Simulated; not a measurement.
# Localised basis functions on ionic liquid ethylammonium methanesulfonate on Au(111) at 450 K (112 atoms)

Aim: test how closely localised support functions follow the reference on ionic liquid ethylammonium methanesulfonate on Au(111) at 450 K (112 atoms), and at what cost. A setting counts as converged where the r.m.s. difference of forces stays under 1 % of the r.m.s. force.

Calculated with an electronic-structure code; Kohn-Sham DFT, PBE+D4, PAW (set soft_2, large core), plane waves.

### 1. Starting point

The cell holds 112 atoms: 36 Au, 12 C, 4 N, 44 H, 4 S and 12 O. Its edges and angles: a = 8.655 Å, b = 9.994 Å, c = 16.069 Å, α = 90.0°, β = 90.0°, γ = 90.0°. It derives from Au (Au(111), 3 layers of 3 x 4 atoms, a = 4.08 A). 4 ethylammonium, 4 methanesulfonate placed at random, at 1.24 g/cm³, on a fixed slab of Au(111), 3 layers of 3 x 4 atoms, a = 4.08 Å, filling the gap to the slab's periodic image; overlaps pushed apart, then 10 ps at 700 K with 12-6 metals of Heinz, Vaia, Farmer and Naik (J. Phys. Chem. C 112, 17281 (2008)); MMFF94 bonds, angles, torsions, charges and radii (Halgren, J. Comput. Chem. 17, 490 (1996)) in harmonic and 12-6 forms; charges of ions scaled by 0.8. Snapshot after 30 ps at 450 K and fixed volume. Regions: solid, 36 atoms (36 Au); liquid, 76 atoms (12 C, 4 N, 44 H, 4 S and 12 O).

What the set-up can't give: The network of contacts between molecules at the start is that of the classical potential that made the cell, and needn't be the one that DFT or experiment would give. The levels lack spin–orbit coupling, which is large for the heavy elements here.

### 2. Plane-wave single point

The first run fixes the reference, at a cutoff of 420 eV.

input.yaml

```yaml
crystal:
  lattice:
    - [8.65499, 0.0, 0.0]
    - [0.0, 9.99392, 0.0]
    - [0.0, 0.0, 16.06857]
  atoms:
    - { symbol: Au, position: [0.16667, 0.08333, 0.0] }
    - { symbol: Au, position: [0.5, 0.08333, 0.0] }
    - { symbol: Au, position: [0.83333, 0.08333, 0.0] }
    - { symbol: Au, position: [0.0, 0.33333, 0.0] }
    - { symbol: Au, position: [0.33333, 0.33333, 0.0] }
    - { symbol: Au, position: [0.66667, 0.33333, 0.0] }
    - { symbol: Au, position: [0.16667, 0.58334, 0.0] }
    - { symbol: Au, position: [0.5, 0.58334, 0.0] }
    - { symbol: Au, position: [0.83333, 0.58334, 0.0] }
    - { symbol: Au, position: [0.0, 0.83334, 0.0] }
    - { symbol: Au, position: [0.33333, 0.83334, 0.0] }
    - { symbol: Au, position: [0.66667, 0.83334, 0.0] }
    - { symbol: Au, position: [0.0, 0.16667, 0.1466] }
    - { symbol: Au, position: [0.33333, 0.16667, 0.1466] }
    - { symbol: Au, position: [0.66667, 0.16667, 0.1466] }
    - { symbol: Au, position: [0.16667, 0.41666, 0.1466] }
    - { symbol: Au, position: [0.5, 0.41666, 0.1466] }
    - { symbol: Au, position: [0.83333, 0.41666, 0.1466] }
    - { symbol: Au, position: [0.0, 0.66666, 0.1466] }
    - { symbol: Au, position: [0.33333, 0.66666, 0.1466] }
    - { symbol: Au, position: [0.66667, 0.66666, 0.1466] }
    - { symbol: Au, position: [0.16667, 0.91667, 0.1466] }
    - { symbol: Au, position: [0.5, 0.91667, 0.1466] }
    - { symbol: Au, position: [0.83333, 0.91667, 0.1466] }
    - { symbol: Au, position: [0.0, 0.0, 0.29319] }
    - { symbol: Au, position: [0.33333, 0.0, 0.29319] }
    - { symbol: Au, position: [0.66667, 0.0, 0.29319] }
    - { symbol: Au, position: [0.16667, 0.25, 0.29319] }
    - { symbol: Au, position: [0.5, 0.25, 0.29319] }
    - { symbol: Au, position: [0.83333, 0.25, 0.29319] }
    - { symbol: Au, position: [0.0, 0.5, 0.29319] }
    - { symbol: Au, position: [0.33333, 0.5, 0.29319] }
    - { symbol: Au, position: [0.66667, 0.5, 0.29319] }
    - { symbol: Au, position: [0.16667, 0.75, 0.29319] }
    - { symbol: Au, position: [0.5, 0.75, 0.29319] }
    - { symbol: Au, position: [0.83333, 0.75, 0.29319] }
    - { symbol: C, position: [0.90468, 0.97673, 0.79566] }
    - { symbol: C, position: [0.06493, 0.9509, 0.75801] }
    - { symbol: "N", position: [0.03473, 0.93346, 0.66953] }
    - { symbol: H, position: [0.8752, 0.07671, 0.76813] }
    - { symbol: H, position: [0.9141, 0.97364, 0.85876] }
    - { symbol: H, position: [0.81939, 0.90446, 0.76615] }
    - { symbol: H, position: [0.13675, 0.04156, 0.76189] }
    - { symbol: H, position: [0.11589, 0.86547, 0.79029] }
    - { symbol: H, position: [0.98032, 0.01002, 0.63802] }
    - { symbol: H, position: [0.13141, 0.90996, 0.63919] }
    - { symbol: H, position: [0.95399, 0.86008, 0.65786] }
    - { symbol: C, position: [0.77715, 0.53195, 0.81102] }
    - { symbol: C, position: [0.80447, 0.40664, 0.75903] }
    - { symbol: "N", position: [0.90377, 0.44526, 0.68972] }
    - { symbol: H, position: [0.88186, 0.5592, 0.84011] }
    - { symbol: H, position: [0.68205, 0.50852, 0.84974] }
    - { symbol: H, position: [0.74809, 0.61687, 0.76895] }
    - { symbol: H, position: [0.86884, 0.32302, 0.78923] }
    - { symbol: H, position: [0.69672, 0.37994, 0.72677] }
    - { symbol: H, position: [0.00874, 0.48227, 0.70878] }
    - { symbol: H, position: [0.91566, 0.38336, 0.64063] }
    - { symbol: H, position: [0.85717, 0.52733, 0.6602] }
    - { symbol: C, position: [0.17099, 0.50719, 0.48744] }
    - { symbol: C, position: [0.346, 0.51466, 0.49949] }
    - { symbol: "N", position: [0.40476, 0.43893, 0.57214] }
    - { symbol: H, position: [0.14843, 0.59739, 0.45644] }
    - { symbol: H, position: [0.10888, 0.49822, 0.55157] }
    - { symbol: H, position: [0.13897, 0.41868, 0.45032] }
    - { symbol: H, position: [0.4039, 0.46751, 0.45128] }
    - { symbol: H, position: [0.39437, 0.61574, 0.51649] }
    - { symbol: H, position: [0.30326, 0.41375, 0.60749] }
    - { symbol: H, position: [0.48095, 0.36122, 0.55623] }
    - { symbol: H, position: [0.4572, 0.50387, 0.61212] }
    - { symbol: C, position: [0.49677, 0.86306, 0.80165] }
    - { symbol: C, position: [0.48411, 0.01101, 0.79006] }
    - { symbol: "N", position: [0.52322, 0.03356, 0.70335] }
    - { symbol: H, position: [0.62386, 0.8338, 0.80169] }
    - { symbol: H, position: [0.43194, 0.80172, 0.75822] }
    - { symbol: H, position: [0.47428, 0.8516, 0.86944] }
    - { symbol: H, position: [0.35616, 0.04542, 0.79806] }
    - { symbol: H, position: [0.56634, 0.07673, 0.81458] }
    - { symbol: H, position: [0.60795, 0.98233, 0.68038] }
    [... 28 atom lines left out ...]
    - { symbol: O, position: [0.74877, 0.85302, 0.61493] }
    - { symbol: O, position: [0.93664, 0.67446, 0.63301] }
    - { symbol: O, position: [0.66603, 0.63532, 0.60661] }
    - { symbol: H, position: [0.9381, 0.76341, 0.46587] }
    - { symbol: H, position: [0.82708, 0.61611, 0.45724] }
    - { symbol: H, position: [0.74017, 0.78418, 0.45495] }
kpoints:
  mp_grid: { grid: [2, 2, 1] }
hamiltonian:
  xc: pbe
  dispersion: d4
  pseudopotentials: { kind: paw, core: large }
scf:
  occupations: { method: gaussian, width: 0.05 }
output:
  forces: true
  stress: true
  populations: true
  dos:
    method: { smearing: { sigma: 0.15 } }
    de: 0.1
    projected:
      site_lists:
        Au: [Au]
        C: [C]
        H: [H]
        "N": ["N"]
        O: [O]
        solid: [0, 1, 2, 3, 4, 5, 6, 7, 8, 9, 10, 11, 12, 13, 14, 15, 16, 17, 18, 19, 20, 21, 22, 23, 24, 25, 26, 27, 28, 29, 30, 31, 32, 33, 34, 35]
        liquid: [36, 37, 38, 39, 40, 41, 42, 43, 44, 45, 46, 47, 48, 49, 50, 51, 52, 53, 54, 55, 56, 57, 58, 59, 60, 61, 62, 63, 64, 65, 66, 67, 68, 69, 70, 71, 72, 73, 74, 75, 76, 77, 78, 79, 80, 81, 82, 83, 84, 85, 86, 87, 88, 89, 90, 91, 92, 93, 94, 95, 96, 97, 98, 99, 100, 101, 102, 103, 104, 105, 106, 107, 108, 109, 110, 111]
  eigenvalues: true
  write_density: true
  write_potential: true
  volumetric_format: npy
  elf: true
```

Command:

```sh
$ dft run input.yaml --threads 8 --pin off --max-ram 15872MiB --backend cpu --events-out ev --progress --plain --runs-dir out
```

Numbers of over 12 decimals in the logs are rounded to 6 here.

The log of the run:

```text
Engine: dft, aarch64-unknown-linux-gnu
Pseudopotentials: kind: paw
Pseudopotential: Au, paw, valence charge 11, recommended cutoff 420 eV (normal), Au.paw#standard-large-core
Pseudopotential: C, paw, valence charge 4, recommended cutoff 420 eV (normal), C.paw
Pseudopotential: N, paw, valence charge 5, recommended cutoff 420 eV (normal), N.paw
Pseudopotential: H, paw, valence charge 1, recommended cutoff 420 eV (normal), H.paw
Pseudopotential: S, paw, valence charge 6, recommended cutoff 420 eV (normal), S.paw
Pseudopotential: O, paw, valence charge 6, recommended cutoff 420 eV (normal), O.paw
[... 5 lines on functional and potentials left out ...]
Crystal: 112 atoms, lattice volume = 1389.888 Å³
Basis set: ecut = 420 eV, 27165 PW (Γ), exchange–correlation on 120×144×216 points (8 copies of the dense FFT grid, shifted against one another)
Bands: 414, of which v1, the nominal top of the filled ones, is band 302 counted from 1 (301 counted from 0)
Symmetry: 1 space group operations
Space group: P1 (ITA 1), of the structure as read, at distance tolerance 1.1e-4 Å
k-points: 4
[... 13 lines on functional and potentials left out ...]
Initial density: superposition of atomic densities (chi_scale 0.1, normalization cell), built separately for each of the 4 bonded fragments (scf.initial_density.interfragment_charge_transfer: auto; true builds it for the cell as a whole; a typed value also counts as a typed key of the start: scf.initial_density.chi_scale says what that changes, if anything)
Initial wavefunctions: pseudopotential atomic-orbital guess
Functional: x = pbe(κ = 0.804, μ = 0.219515), c = pbe(β = 0.066725)
SCF iter   1: F=—  HF=-397530.047039 eV  |F-HF|=—  |Δ(HF+E_count)|=         —  Δρ=2.11e-1  dr2=5.29e3  ethr=3.10e-3  ⟨swp⟩=6.2  Hψ=8618  notcnv=0  defer=273
preconditioner: auto → LDOS  [metal: Δε(μ)=0.008 eV  Ē_g=12.307 eV  σ=0.050 eV  W_gap=0.09  n_scr=304 (ndim 8)  ℏωp=24.5 eV  f_vac=0.065  D(μ)=46.66/eV (n_scr^D=348)  β→1.0]
SCF iter   2: F=—  HF=-397634.546626 eV  |F-HF|=—  |Δ(HF+E_count)|=    1.04e2  Δρ=2.64e-1  dr2=3.35e3  ethr=3.10e-3  ⟨swp⟩=18.0  Hψ=17108  notcnv=0  defer=417
SCF iter   3: F=—  HF=-397375.887325 eV  |F-HF|=—  |Δ(HF+E_count)|=    2.59e2  Δρ=1.45e-1  dr2=4.20e2  ethr=3.10e-3  ⟨swp⟩=20.8  Hψ=10257  notcnv=0  defer=402
SCF iter   4: F=—  HF=-397340.714296 eV  |F-HF|=—  |Δ(HF+E_count)|=    3.52e1  Δρ=1.22e-1  dr2=7.54e2  ethr=3.10e-3  ⟨swp⟩=14.2  Hψ=9306  notcnv=0  defer=422
SCF iter   5: F=—  HF=-397308.060737 eV  |F-HF|=—  |Δ(HF+E_count)|=    3.27e1  Δρ=5.12e-2  dr2=5.04e1  ethr=3.10e-3  ⟨swp⟩=8.8  Hψ=5499  notcnv=0  defer=423
SCF iter   6: F=—  HF=-397299.711441 eV  |F-HF|=—  |Δ(HF+E_count)|=    8.35e0  Δρ=2.12e-2  dr2=1.83e1  ethr=3.10e-3  ⟨swp⟩=7.2  Hψ=4971  notcnv=0  defer=418
SCF iter   7: F=—  HF=-397297.546064 eV  |F-HF|=—  |Δ(HF+E_count)|=    2.17e0  Δρ=1.19e-2  dr2=8.35e0  ethr=3.03e-3  ⟨swp⟩=6.5  Hψ=4271  notcnv=0  defer=415
SCF iter   8: F=—  HF=-397296.105255 eV  |F-HF|=—  |Δ(HF+E_count)|=    1.44e0  Δρ=6.64e-3  dr2=3.14e0  ethr=1.38e-3  ⟨swp⟩=3.2  Hψ=3152  notcnv=0  defer=412
SCF iter   9: F=—  HF=-397295.374225 eV  |F-HF|=—  |Δ(HF+E_count)|=   7.31e-1  Δρ=4.06e-3  dr2=1.02e0  ethr=5.20e-4  ⟨swp⟩=4.5  Hψ=2848  notcnv=0  defer=414
SCF iter  10: F=—  HF=-397295.071315 eV  |F-HF|=—  |Δ(HF+E_count)|=   3.03e-1  Δρ=4.00e-3  dr2=3.08e-1  ethr=1.69e-4  ⟨swp⟩=4.2  Hψ=2991  notcnv=0  defer=413
[...]
SCF iter  15: F=—  HF=-397295.001340 eV  |F-HF|=—  |Δ(HF+E_count)|=   1.64e-4  Δρ=1.46e-4  dr2=4.06e-4  ethr=2.78e-7  ⟨swp⟩=3.0  Hψ=2489  notcnv=0  defer=411
SCF iter  16: F=—  HF=-397295.001314 eV  |F-HF|=—  |Δ(HF+E_count)|=   2.64e-5  Δρ=7.33e-5  dr2=1.25e-4  ethr=6.73e-8  ⟨swp⟩=2.8  Hψ=2464  notcnv=0  defer=411
SCF iter  17: F=—  HF=-397295.001327 eV  |F-HF|=—  |Δ(HF+E_count)|=   1.27e-5  Δρ=4.18e-5  dr2=5.19e-5  ethr=2.07e-8  ⟨swp⟩=2.8  Hψ=2454  notcnv=0  defer=411
SCF iter  18: F=—  HF=-397295.002107 eV  |F-HF|=—  |Δ(HF+E_count)|=   7.80e-4  Δρ=2.52e-5  dr2=1.92e-5  ethr=8.59e-9  ⟨swp⟩=2.0  Hψ=2838  notcnv=0  defer=411
SCF iter  19: F=—  HF=-397295.002105 eV  |F-HF|=—  |Δ(HF+E_count)|=   2.07e-6  Δρ=1.74e-5  dr2=8.08e-6  ethr=3.17e-9  ⟨swp⟩=2.5  Hψ=2454  notcnv=0  defer=411
SCF iter  20: F=—  HF=-397295.002104 eV  |F-HF|=—  |Δ(HF+E_count)|=   9.05e-7  Δρ=1.07e-5  dr2=3.13e-6  ethr=1.34e-9  ⟨swp⟩=2.0  Hψ=2434  notcnv=0  defer=411
SCF iter  21: F=—  HF=-397295.002103 eV  |F-HF|=—  |Δ(HF+E_count)|=   2.66e-7  Δρ=6.06e-6  dr2=9.17e-7  ethr=5.18e-10  ⟨swp⟩=2.0  Hψ=2457  notcnv=0  defer=411
SCF iter  22: F=—  HF=-397295.002103 eV  |F-HF|=—  |Δ(HF+E_count)|=   2.39e-8  Δρ=3.47e-6  dr2=3.32e-7  ethr=1.52e-10  ⟨swp⟩=2.5  Hψ=2460  notcnv=0  defer=411
SCF iter  23: F=—  HF=-397295.002103 eV  |F-HF|=—  |Δ(HF+E_count)|=   1.21e-8  Δρ=2.00e-6  dr2=1.33e-7  ethr=5.50e-11  ⟨swp⟩=2.0  Hψ=2443  notcnv=0  defer=411
SCF iter  24: F=-397295.002103 eV  HF=-397295.002103 eV  |F-HF|=5.53e-8  |Δ(HF+E_count)|=   1.06e-8  Δρ=1.37e-6  dr2=6.16e-8  ethr=1.66e-11  ⟨swp⟩=29.5  Hψ=19885  notcnv=0
SCF 1 converged in 24 iterations: F = -397295.002103 eV  dr2 = 6.16e-8
  greatest PAW one-centre occupation: 0.895 electrons in one spin orbital (limit 2), on the Au atom at site 13 (counted from 0), in its partial waves of l = 2
SCF converged after 24 iterations
Free energy (F): -397295.002103 eV
Harris-Foulkes:  -397295.002103 eV  (|F-HF|=5.53e-8)
Internal energy: -397294.957461 eV  (E = F + TS)
E sigma→0 (E₀):  -397294.979782 eV
Entropy (-TS):   -0.044643 eV (-0.399 meV/atom)
Fermi energy:    7.642363 eV
--- Per-component energies (eV) ---
  E_band       = 1116.951316
  E_kinetic    = 17313.602521
  E_local      = -66182.572820  (includes V_loc(G=0)·N_el)
  E_nonlocal   = 9060.827396
  E_hartree    = 27091.408430
  E_xc         = -13539.333775
  E_vxc        = -8225.035591  (∫ρ·V_xc dr)
  E_paw        = -351870.125719  (= ΣΔE_a)
  E_vpaw       = -5032.694253  (= ΣTr[D̂ρ^β])
  E_aug_tail   = -0.017836  (compensation charges beyond the density's cutoff)
  E_ewald      = -19143.832722
  E_disp       = -24.912935  (pairwise vdW)
  E_smearing   = -0.044643  (= −TS)
  E_closure    = 0.000000  (closes the sum)
  Σ components = -397295.002103   (vs F -397295.002103, Δ=0.00e0)
--- Forces (eV/Å), atoms counted from 1 ---
  atom   1  Au     0.02804322    -0.07725399    -0.26302166
  atom   2  Au     0.01038045     0.07242547    -0.20248770
  atom   3  Au    -0.04024109     0.10150877    -0.16809778
  atom   4  Au    -0.04548702    -0.01572712    -0.21938023
  atom   5  Au    -0.00942399    -0.29889640     0.12433182
  atom   6  Au    -0.01470531    -0.11584040    -0.22009736
  atom   7  Au    -0.19900934     0.11952045    -0.02265582
  atom   8  Au     0.18041781     0.16226501     0.23172611
  atom   9  Au     0.06547550     0.08170043     0.00648274
  atom  10  Au     0.06386498    -0.05647832    -0.22730373
  atom  11  Au    -0.12066005     0.00934699    -0.15921916
  atom  12  Au     0.07747374    -0.04394264    -0.10038502
  atom  13  Au     0.00520248    -0.00103760    -0.00974862
  atom  14  Au    -0.01601909    -0.02035760     0.00778944
[...]
atom 111  H     -0.33314493    -0.39343503     0.16827118
  atom 112  H     -0.12680562    -0.61145708     0.11678784
  max |Σ_I F_I| component: 8.35e-5 eV/Å
--- Stress (GPa, compression-positive) ---
        1.063267      -0.018644       0.322625
       -0.018644       1.218258      -0.436536
        0.322625      -0.436536       6.600867
  P = ⅓ Tr σ = 2.9608 GPa (29.608 kbar)
--- Band table (eV) ---
  k-point 0: bands = ["-16.8651", "-16.5575", "-16.4478", "-16.2719", [... 398 levels ...], "16.2663", "16.2914", "16.3789", "16.4043", "16.4791", "16.5285", "16.5495", "16.6154", "16.6710", "16.7559", "16.7717", "16.8693"]
[...]
--- Löwdin populations: 112 sites ---
  site symbol       q [e]
     0     Au     10.9026
     1     Au     10.9153
     2     Au     10.9141
[...]
111      H      0.8011
  spilling = 0.012565 (of n_electrons = 604.000000)
```

Wall time 2.8 min (8 threads of Arm Neoverse V1, shared host); peak memory 9.7 GiB.

Reading the cycles: dr2 is the Hartree energy of the density residual (eV), the measure of convergence; HF is the Harris–Foulkes estimate of the energy, which meets the free energy F at convergence.

The program notes that potentials were chosen by core size.

Numbers from this run:

- free energy: -397295.0021 eV
- free energy per atom: -3547.2768 eV/atom
- SCF cycles: 24
- pressure: 2.961 GPa
- r.m.s. force component: 0.988 eV/Å
- longest force: 4.577 eV/Å
- Fermi energy: 7.642 eV
- levels partly filled by over 2 per cent: 10
- spilling of the projection: 0.01256

The r.m.s. force component of 0.99 eV/Å and the pressure of 3.0 GPa set the scale for the differences below.

### 3. Support functions low

With localised support functions most steps grow linearly with size, though the diagonalisation grows faster unless the density matrix is cut; this run measures error and cost at this size.

This step: Kohn-Sham DFT, PBE+D4, PAW (set soft_2, large core), localised support functions (low).

input.yaml, the sections that differ from step 2:

```yaml
scf:
  occupations: { method: gaussian, width: 0.05 }
  eigensolver: { kind: { support_functions: { accuracy: low } } }
  mixing: { beta: 0.4 }
  max_iter: 150
output:
  forces: true
  eigenvalues: true
# crystal, kpoints, hamiltonian: as in step 2
```

The log of the run:

```text
Warning: scf.eigensolver.kind.support_functions: disabling space-group detection — the functions' gradient is summed over unrotated k-points, so no spatial operation reduces the k-mesh or symmetrises the density; time reversal is kept, so that k and −k are solved as one point where they differ and the mesh holds both, and exact exchange and, on two spinor components, a DFT+U term hold to it where the run has them: [...]
settings of this run that can trade accuracy for cost: scf.eigensolver.kind.support_functions; scf.eigensolver.kind.support_functions.accuracy: low [...]
[...]
Crystal: 112 atoms, lattice volume = 1389.888 Å³
Basis set: ecut = 420 eV, 27165 PW (Γ), exchange–correlation on 128×144×240 points (8 copies of the dense FFT grid, shifted against one another)
Bands: 363, of which v1, the nominal top of the filled ones, is band 302 counted from 1 (301 counted from 0)
Symmetry: 1 space group operations
k-points: 4
[...]
SCF iter   1: F=—  HF=-397341.280177 eV  |F-HF|=—  |Δ(HF+E_count)|=         —  Δρ=1.87e-1  dr2=3.56e3  ethr=1.00e-1
[...]
SCF iter  34: F=—  HF=-397295.177098 eV  |F-HF|=—  |Δ(HF+E_count)|=   1.05e-2  Δρ=3.59e-5  dr2=4.68e-5  ethr=2.34e-8  κ⁻¹=1.1e-5(r=7)
SCF iter  35: F=-397295.186046 eV  HF=-397295.186051 eV  |F-HF|=4.55e-6  |Δ(HF+E_count)|=   8.95e-3  Δρ=2.68e-5  dr2=2.14e-5  ethr=7.74e-9
SCF 1 converged in 35 iterations: F = -397295.401365 eV  dr2 = 2.14e-5
[...]
SCF converged after 35 iterations
Stability not checked: this state was not tested for a lower state beside it, because the mixer in use, unlike msr1, does not test its closes by its own steps (another_mixer; see scf.mixing.algorithm and scf.lower_state_search)
Free energy (F): -397295.401365 eV
[...]
Internal energy: -397295.357293 eV  (E = F + TS)
E sigma→0 (E₀):  -397295.379329 eV
Entropy (-TS):   -0.044072 eV (-0.393 meV/atom)
Fermi energy:    7.642831 eV
[...]
Σ components = -397295.401365   (vs F -397295.401365, Δ=0.00e0)
--- Forces (eV/Å), atoms counted from 1 ---
  atom   1  Au     0.02753961    -0.07427219    -0.26292310
  atom   2  Au     0.00722412     0.07386411    -0.20206132
  atom   3  Au    -0.03818413     0.10290789    -0.16775692
  atom   4  Au    -0.04660831    -0.01663887    -0.21935392
[...]
atom 112  H     -0.11921405    -0.61723604     0.12052233
  max |Σ_I F_I| component: 2.33e-2 eV/Å
--- Band table (eV) ---
[...]
```

The job ended after 3.2 min (8 threads; peak memory 3.6 GiB; 25 min of CPU time).

The program notes that the band table was not solved further than the SCF left it and it switched symmetry off.

Keys that differ from the reference: support_functions.accuracy = "low", scf.max_iter = 150 and scf.mixing.beta = 0.4.

Forces differ from the reference by 5.2 meV/Å r.m.s., 0.53 % of their size, within a tolerance of 1 %; the energy by -3.6 meV/atom.

[end of part 1 of 3]

[Logs are printed without paths, hosts, clocks, repeated set-up lines and the standing remarks that a program may print on its own settings, such as how far it seeks lower states.]

[Hosts, paths, dates, database ids (printed as entryN), source tags and the programs' standing remarks are cut or masked in the printed files.]

[The MMFF94 radii named for the starting cell were scaled by 0.96; in molecules described by MMFF94, hydrogen bound to N, O or S took a small fixed 12-6 site in their place.]
